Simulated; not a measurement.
**Ga2Pt: the spin part of the Knight shift**

Wanted: spin susceptibility and spin part of the Knight shift of Ga2Pt, from the response to a Zeeman field.

Method: DFT, PBE, plane-wave PAW, default files (PAW set soft_2), collinear spin, scalar-relativistic.

The database entry behind the starting cell differs from later determinations by our own check (0.1 to 0.3 % short, probably kX units), so it need not match the best structure at ambient conditions.

## Step 1: The starting structure

It takes space group Fm-3m (No. 225, cubic). Conventional cell: a = 5.911 Å, b = 5.911 Å, c = 5.911 Å, α = 90.00°, β = 90.00°, γ = 90.00°. Nearest to Pt lie 8 Ga at 2.56 Å. Ga has 4 Pt at 2.56 Å nearest. Farther neighbours are not listed.

The cell is an entry of the Crystallography Open Database; it need not be the form that is stable at ambient conditions.

## Step 2: The crystal in a Zeeman field

A field acting on the spins alone polarises the electrons at the Fermi level, and through exchange the cores. The spin density that this leaves at a nucleus gives the contact field (2μ₀/3) μB ρ_s, and its ratio to B is the isotropic contact shift K; the spin-dipolar anisotropy is not included. The field, 400 T, is far above laboratory fields so that the moment stands clear of numerical noise; it splits the spins by 46 meV, against a smearing of 50 meV. The net moment comes from states near the Fermi level, so the mesh must be dense.

Contents of input.yaml:

```yaml
crystal:
  lattice:
    - [0.0, 2.9555, 2.9555]
    - [2.9555, 0.0, 2.9555]
    - [2.9555, 2.9555, 0.0]
  atoms:
    - { symbol: Pt, position: [0.0, 0.0, 0.0] }
    - { symbol: Ga, position: [0.75, 0.75, 0.75] }
    - { symbol: Ga, position: [0.25, 0.25, 0.25] }
kpoints:
  mp_grid: { grid: [13, 13, 13] }
scf:
  lower_state_search: "off"
  occupations: { method: fermi_dirac, width: 0.05 }
  convergence: { dr2_threshold: 1.0e-10 }
hamiltonian:
  xc: pbe
output:
  efg: { contact_densities: true, quadrupole_moments_barn: { Ga: 0.107 } }
  forces: false
  dos: { de: 0.02 }
  write_density: true
  write_potential: true
  elf: true
  volumetric_format: npy
magnetization:
  spin_polarized: true
  magnetic_field: 400
```

Started as:

```console
> dft run input.yaml --threads 4 --pin off --max-ram 8192MiB --backend cpu --events-out ev --progress --plain --runs-dir out
```

Numbers of over 12 decimals in the logs are rounded to 6 here.

What it wrote:

```text
[a pick of lines, long numbers rounded; other set-up, energy and force rows are left out]
Functional definition: PBE
Basis set: ecut = 420 eV, 965 PW (Γ)
Symmetry: 48 space group operations
k-points: 84 of 2197
SCF iter   1: F=—  HF=-20092.425454 eV  |F-HF|=—  |Δ(HF+E_count)|=         —  Δρ=5.62e-2 (↑5.56e-2 ↓5.62e-2)  dr2=8.30e0  dr2_m=9.59e-5  M=0.032 μB ∫|m|=0.032 μB  β_m=1.00  ethr=3.10e-3  ⟨swp⟩=5.5  Hψ=17326  notcnv=0
preconditioner: auto → Kerker (q_TF=auto, 2.657 Å⁻¹)  [metal: Δε(μ)=0.007 eV  Ē_g=15.168 eV  σ=0.050 eV  W_gap=0.03  n_scr=14 (ndim 8)  ℏωp=31.0 eV  f_vac=0.006  D(μ)=1.38/eV (n_scr^D=14)]
SCF iter   2: F=—  HF=-20091.089573 eV  |F-HF|=—  |Δ(HF+E_count)|=    1.34e0  Δρ=2.88e-2 (↑2.88e-2 ↓2.87e-2)  dr2=1.85e0  dr2_m=3.86e-6  M=0.031 μB ∫|m|=0.032 μB  β_m=0.30  ethr=3.10e-3  ⟨swp⟩=2.0  Hψ=7502  notcnv=0  defer=56
SCF iter   3: F=—  HF=-20089.668001 eV  |F-HF|=—  |Δ(HF+E_count)|=    1.42e0  Δρ=2.15e-2 (↑1.98e-2 ↓2.15e-2)  dr2=9.53e-2  dr2_m=1.60e-1  M=1.548 μB ∫|m|=1.550 μB  ethr=3.10e-3  ⟨swp⟩=2.1  Hψ=6433  notcnv=0  defer=54
SCF iter   4: F=—  HF=-20090.567661 eV  |F-HF|=—  |Δ(HF+E_count)|=         —  Δρ=1.88e-2 (↑1.81e-2 ↓1.88e-2)  dr2=6.15e-2  dr2_m=1.22e-1  M=0.285 μB ∫|m|=0.302 μB  β_m=0.30  ethr=2.17e-4  ⟨swp⟩=2.2  Hψ=7243  notcnv=0  defer=87
SCF iter   5: F=—  HF=-20090.636631 eV  |F-HF|=—  |Δ(HF+E_count)|=   6.90e-2  Δρ=1.41e-2 (↑1.34e-2 ↓1.41e-2)  dr2=3.90e-2  dr2_m=6.69e-2  M=0.219 μB ∫|m|=0.233 μB  β_m=0.30  ethr=1.40e-4  ⟨swp⟩=1.1  Hψ=4461  notcnv=0  defer=87
SCF iter   6: F=—  HF=-20090.684009 eV  |F-HF|=—  |Δ(HF+E_count)|=   4.74e-2  Δρ=9.36e-3 (↑8.45e-3 ↓9.36e-3)  dr2=4.68e-3  dr2_m=3.68e-2  M=0.166 μB ∫|m|=0.177 μB  β_m=0.30  ethr=8.87e-5  ⟨swp⟩=2.0  Hψ=8892  notcnv=0  defer=87
SCF iter   7: F=—  HF=-20090.703026 eV  |F-HF|=—  |Δ(HF+E_count)|=   1.90e-2  Δρ=6.73e-3 (↑6.47e-3 ↓6.73e-3)  dr2=2.13e-3  dr2_m=2.02e-2  M=0.130 μB ∫|m|=0.138 μB  β_m=0.30  ethr=1.06e-5  ⟨swp⟩=2.1  Hψ=8063  notcnv=0  defer=87
SCF iter   8: F=—  HF=-20090.714349 eV  |F-HF|=—  |Δ(HF+E_count)|=   1.13e-2  Δρ=4.91e-3 (↑4.91e-3 ↓4.85e-3)  dr2=1.00e-3  dr2_m=1.11e-2  M=0.103 μB ∫|m|=0.110 μB  β_m=0.30  ethr=4.84e-6  ⟨swp⟩=1.5  Hψ=5070  notcnv=0  defer=87
SCF iter   9: F=—  HF=-20090.728735 eV  |F-HF|=—  |Δ(HF+E_count)|=         —  Δρ=5.54e-4 (↑5.54e-4 ↓5.41e-4)  dr2=6.80e-4  dr2_m=3.76e-5  M=0.024 μB ∫|m|=0.024 μB  β_m=0.30  ethr=2.28e-6  ⟨swp⟩=5.5  Hψ=14461  notcnv=0  defer=8
SCF iter  10: F=—  HF=-20090.728827 eV  |F-HF|=—  |Δ(HF+E_count)|=   9.16e-5  Δρ=4.50e-4 (↑4.50e-4 ↓4.12e-4)  dr2=5.08e-4  dr2_m=2.03e-5  M=0.025 μB ∫|m|=0.025 μB  β_m=0.62  ethr=1.54e-6  ⟨swp⟩=1.0  Hψ=5880  notcnv=0  defer=10
SCF iter  11: F=—  HF=-20090.729128 eV  |F-HF|=—  |Δ(HF+E_count)|=   3.01e-4  Δρ=1.52e-4 (↑1.52e-4 ↓1.52e-4)  dr2=1.00e-4  dr2_m=1.46e-7  M=0.028 μB ∫|m|=0.028 μB  β_m=0.74  ethr=1.15e-6  ⟨swp⟩=2.0  Hψ=5490  notcnv=0  defer=10
SCF iter  12: F=—  HF=-20090.729209 eV  |F-HF|=—  |Δ(HF+E_count)|=   8.13e-5  Δρ=9.01e-5 (↑9.01e-5 ↓8.74e-5)  dr2=1.45e-5  dr2_m=7.66e-7  M=0.028 μB ∫|m|=0.029 μB  β_m=0.67  ethr=2.28e-7  ⟨swp⟩=2.0  Hψ=7361  notcnv=0  defer=10
SCF iter  13: F=—  HF=-20090.729206 eV  |F-HF|=—  |Δ(HF+E_count)|=   2.75e-6  Δρ=3.71e-5 (↑3.09e-5 ↓3.71e-5)  dr2=1.05e-6  dr2_m=3.55e-7  M=0.028 μB ∫|m|=0.028 μB  β_m=0.82  ethr=3.30e-8  ⟨swp⟩=2.0  Hψ=7353  notcnv=0  defer=10
SCF iter  14: F=—  HF=-20090.729216 eV  |F-HF|=—  |Δ(HF+E_count)|=   9.37e-6  Δρ=8.69e-6 (↑7.25e-6 ↓8.69e-6)  dr2=7.27e-8  dr2_m=6.98e-9  M=0.028 μB ∫|m|=0.028 μB  β_m=0.91  ethr=2.38e-9  ⟨swp⟩=2.0  Hψ=7435  notcnv=0  defer=10
SCF iter  15: F=—  HF=-20090.729216 eV  |F-HF|=—  |Δ(HF+E_count)|=   4.91e-8  Δρ=1.11e-6 (↑1.11e-6 ↓1.03e-6)  dr2=1.44e-9  dr2_m=3.43e-11  M=0.028 μB ∫|m|=0.028 μB  β_m=0.96  ethr=1.65e-10  ⟨swp⟩=2.0  Hψ=7394  notcnv=0  defer=10
SCF iter  16: F=—  HF=-20090.729216 eV  |F-HF|=—  |Δ(HF+E_count)|=   2.00e-9  Δρ=2.98e-7 (↑2.98e-7 ↓2.79e-7)  dr2=1.04e-10  dr2_m=9.24e-13  M=0.028 μB ∫|m|=0.028 μB  β_m=0.98  ethr=3.28e-12  ⟨swp⟩=2.3  Hψ=7126  notcnv=0  defer=10
SCF iter  17: F=-20090.729216 eV  HF=-20090.729216 eV  |F-HF|=7.28e-12  |Δ(HF+E_count)|=  8.37e-11  Δρ=6.21e-8 (↑5.68e-8 ↓6.21e-8)  dr2=9.17e-12  dr2_m=2.05e-13  M=0.028 μB ∫|m|=0.028 μB  β_m=0.99  ethr=1.00e-12  ⟨swp⟩=3.3  Hψ=9784  notcnv=0
SCF iter  18: F=-20090.729216 eV  HF=-20090.729216 eV  |F-HF|=7.28e-12  |Δ(HF+E_count)|=  3.64e-12  Δρ=1.54e-8 (↑9.57e-9 ↓1.54e-8)  dr2=1.85e-13  dr2_m=2.96e-14  M=0.028 μB ∫|m|=0.028 μB  ethr=1.00e-12  ⟨swp⟩=1.0  Hψ=9682  notcnv=0
SCF converged after 18 iterations
Magnetization: 0.0277 μB (22.0139 up, 21.9861 down)
Absolute magnetization: 0.0277 μB (∫|ρ↑−ρ↓|, with the PAW one-centre terms)
Per-site moments (μB) at R_I (Å): [(0.00691513, 1.055809), (0.00385606, 1.055809), (0.00385606, 1.055809)]
Free energy (F): -20090.729216 eV
Fermi energy:    13.857774 eV
--- PAW observables at the nuclei: V_zz in 10²¹ V/m², potentials from the cell's mean, atoms counted from 1 ---
  atom   1  Pt V_zz =    -0.000000   η = 0.0000   by run symmetry: forbidden
            electrostatic potential = -16117.119443 V   contact ρ = 12084689.890425 e/Å³   contact ρ_s (e/Å³): all electrons +0.404047, valence +0.424550
  atom   2  Ga V_zz =    -0.000000   η = 0.0000   by run symmetry: forbidden   C_q = -0.0000 MHz
            electrostatic potential = -4138.271163 V   contact ρ = 187417.886390 e/Å³   contact ρ_s (e/Å³): all electrons +0.131777, valence +0.131048
  atom   3  Ga V_zz =    -0.000000   η = 0.0000   by run symmetry: forbidden   C_q = -0.0000 MHz
            electrostatic potential = -4138.271163 V   contact ρ = 187417.886390 e/Å³   contact ρ_s (e/Å³): all electrons +0.131777, valence +0.131048
--- Band table (eV; the first three rows and the last of 168) ---
  k-point 0 ↑: bands = ["-84.9171", "-39.1693", "-39.1693", "-39.1693", "-1.2175", "-1.2175", "-1.1111", "-1.1111", "-1.1111", "-0.9397", "-0.9397", "-0.9397", "-0.8013", "-0.8013", "2.6856", "8.7786", "8.7786", "8.7786", "10.4977", "10.4977", "13.9792", "19.0542", "19.0542", "19.0542", "19.0559", "19.0559", "19.0559"]
  k-point 1 ↑: bands = ["-84.9171", "-39.1695", "-39.1694", "-39.1694", "-1.2113", "-1.2113", "-1.1130", "-1.1087", "-1.1087", "-0.9420", "-0.9420", "-0.9395", "-0.8077", "-0.8077", "2.7696", "8.6618", "8.8142", "8.8142", "10.4800", "10.4800", "14.1083", "17.4014", "18.2744", "18.2744", "19.6329", "19.6329", "19.7240"]
  k-point 2 ↑: bands = ["-84.9171", "-39.1699", "-39.1695", "-39.1695", "-1.1933", "-1.1933", "-1.1162", "-1.1015", "-1.1015", "-0.9488", "-0.9488", "-0.9412", "-0.8263", "-0.8263", "3.0187", "8.3624", "8.9115", "8.9115", "10.4397", "10.4397", "14.2194", "15.9948", "17.4813", "17.4813", "19.2891", "19.6368", "19.6368"]
  k-point 83 ↓: bands = ["-84.8673", "-39.1210", "-39.1208", "-39.1200", "-1.0778", "-1.0729", "-1.0648", "-1.0257", "-0.9720", "-0.9651", "-0.9520", "-0.9036", "-0.8782", "-0.8519", "6.8431", "7.0519", "8.6009", "8.9443", "10.3025", "10.6935", "11.0767", "11.2009", "13.0131", "18.4421", "19.0836", "20.8269", "21.8288"]
```

The job ended after 6.5 s (4 threads of Arm Neoverse V2, shared host; peak memory 0.53 GiB).

The moment is 0.0277 μB a cell, a spin susceptibility of 12.9 × 10⁻⁶ emu per mole of atoms. With 7.769 T for 1 e/Å³:

| site | nucleus | contact shift (ppm) | from valence states | rest (mostly cores) |
| --- | --- | --- | --- | --- |
| Pt | 195Pt | 7850 | 8250 | -398 |
| Ga | 71Ga | 2560 | 2550 | 14 |

The split depends on the files: semicore shells that they treat as valence count in the first part.

## Step 3: Is the response linear?

The shift is a ratio that holds only while the moment grows in step with the field, so the field is doubled.

input.yaml: that of step 2 with these lines changed.

```diff
@@ -20,9 +20,4 @@
   forces: false
-  dos: { de: 0.02 }
-  write_density: true
-  write_potential: true
-  elf: true
-  volumetric_format: npy
 magnetization:
   spin_polarized: true
-  magnetic_field: 400
+  magnetic_field: 800
```

What it wrote:

```text
[a pick of lines, long numbers rounded; other set-up, energy and force rows are left out]
[...]
Basis set: ecut = 420 eV, 965 PW (Γ)
Symmetry: 48 space group operations
k-points: 84 of 2197
[...]
SCF converged after 18 iterations
Magnetization: 0.0559 μB (22.0280 up, 21.9720 down)
Absolute magnetization: 0.0559 μB (∫|ρ↑−ρ↓|, with the PAW one-centre terms)
Per-site moments (μB) at R_I (Å): [(0.014021, 1.055809), (0.00774084, 1.055809), (0.00774084, 1.055809)]
Free energy (F): -20090.730183 eV
Fermi energy:    13.857413 eV
[...]
atom   1  Pt V_zz =    +0.000000   η = 0.0000   by run symmetry: forbidden
[...]
atom   2  Ga V_zz =    +0.000000   η = 0.0000   by run symmetry: forbidden   C_q = +0.0000 MHz
[...]
atom   3  Ga V_zz =    +0.000000   η = 0.0000   by run symmetry: forbidden   C_q = +0.0000 MHz
[...]
```

It took 5.3 s on 4 threads; peak memory 0.51 GiB.

The moment goes from 0.0277 to 0.0559 μB, a factor of 2.02, and the shift of Pt from 7850 to 7700 ppm. The response is linear on all sites, to 3 % of the larger of shift and valence part or 3 ppm; the largest move is -143 ppm, on Pt.

## Step 4: Other settings

Each row names what differs in the settings from the first run, the PAW files staying the same unless named (PBE, default files (PAW set soft_2), mesh 13×13×13, fermi dirac smearing of 0.05 eV, cutoff 420 eV, 400 T). Shifts in ppm; times on 4 threads of Arm Neoverse V2, shared host.

| run | time | χ_s (10⁻⁶ emu/mol) | Pt | Ga |
| --- | --- | --- | --- | --- |
| first run | 6.5 s | 12.9 | 7850 | 2560 |
| mesh 5×5×5 | 1.8 s | 40.9 | 37400 | 17300 |
| gaussian 0.05 eV | 5 s | 13.3 | 10700 | 2980 |
| mesh 16×16×16 | 8.1 s | 12.0 | 5380 | 2090 |

## Step 5: What came out

| Item | Value |
| --- | --- |
| 195Pt contact shift | 7850 ppm |
| 71Ga contact shift | 2560 ppm |
| spin susceptibility | 12.9 × 10⁻⁶ emu per mole of atoms |

What this shows: The spin part of the Knight shift is 7850 ppm on Pt and 2560 ppm on Ga in the first run. For its size, with shifts under 60 ppm counted as 60, Ga moves most with the settings. Another form of smearing at the same width (gaussian) changes the shift of Ga by +16 %; it is narrower in effect than Fermi-Dirac smearing, so mesh noise enters. The finer mesh 16×16×16 changes the shift of Ga by -18 %; at least one site moves by over 5 %, so the first run is not converged in the mesh. Over the rows of this table on the first cell the shift spans 5380 to 37400 ppm on Pt and 2090 to 17300 ppm on Ga. 1 further run of this session (failed, refused or on trial settings) is not shown. The orbital shift is left out; on d- and f-block metals such as Pt it can be large. Spin-orbit coupling is missing.

[Logs are printed without paths, hosts, clocks, repeated set-up lines and the standing remarks that a program may print on its own settings, such as how far it seeks lower states.]

[Hosts, paths, dates, database ids (printed as entryN), source tags and the programs' standing remarks are cut or masked in the printed files.]
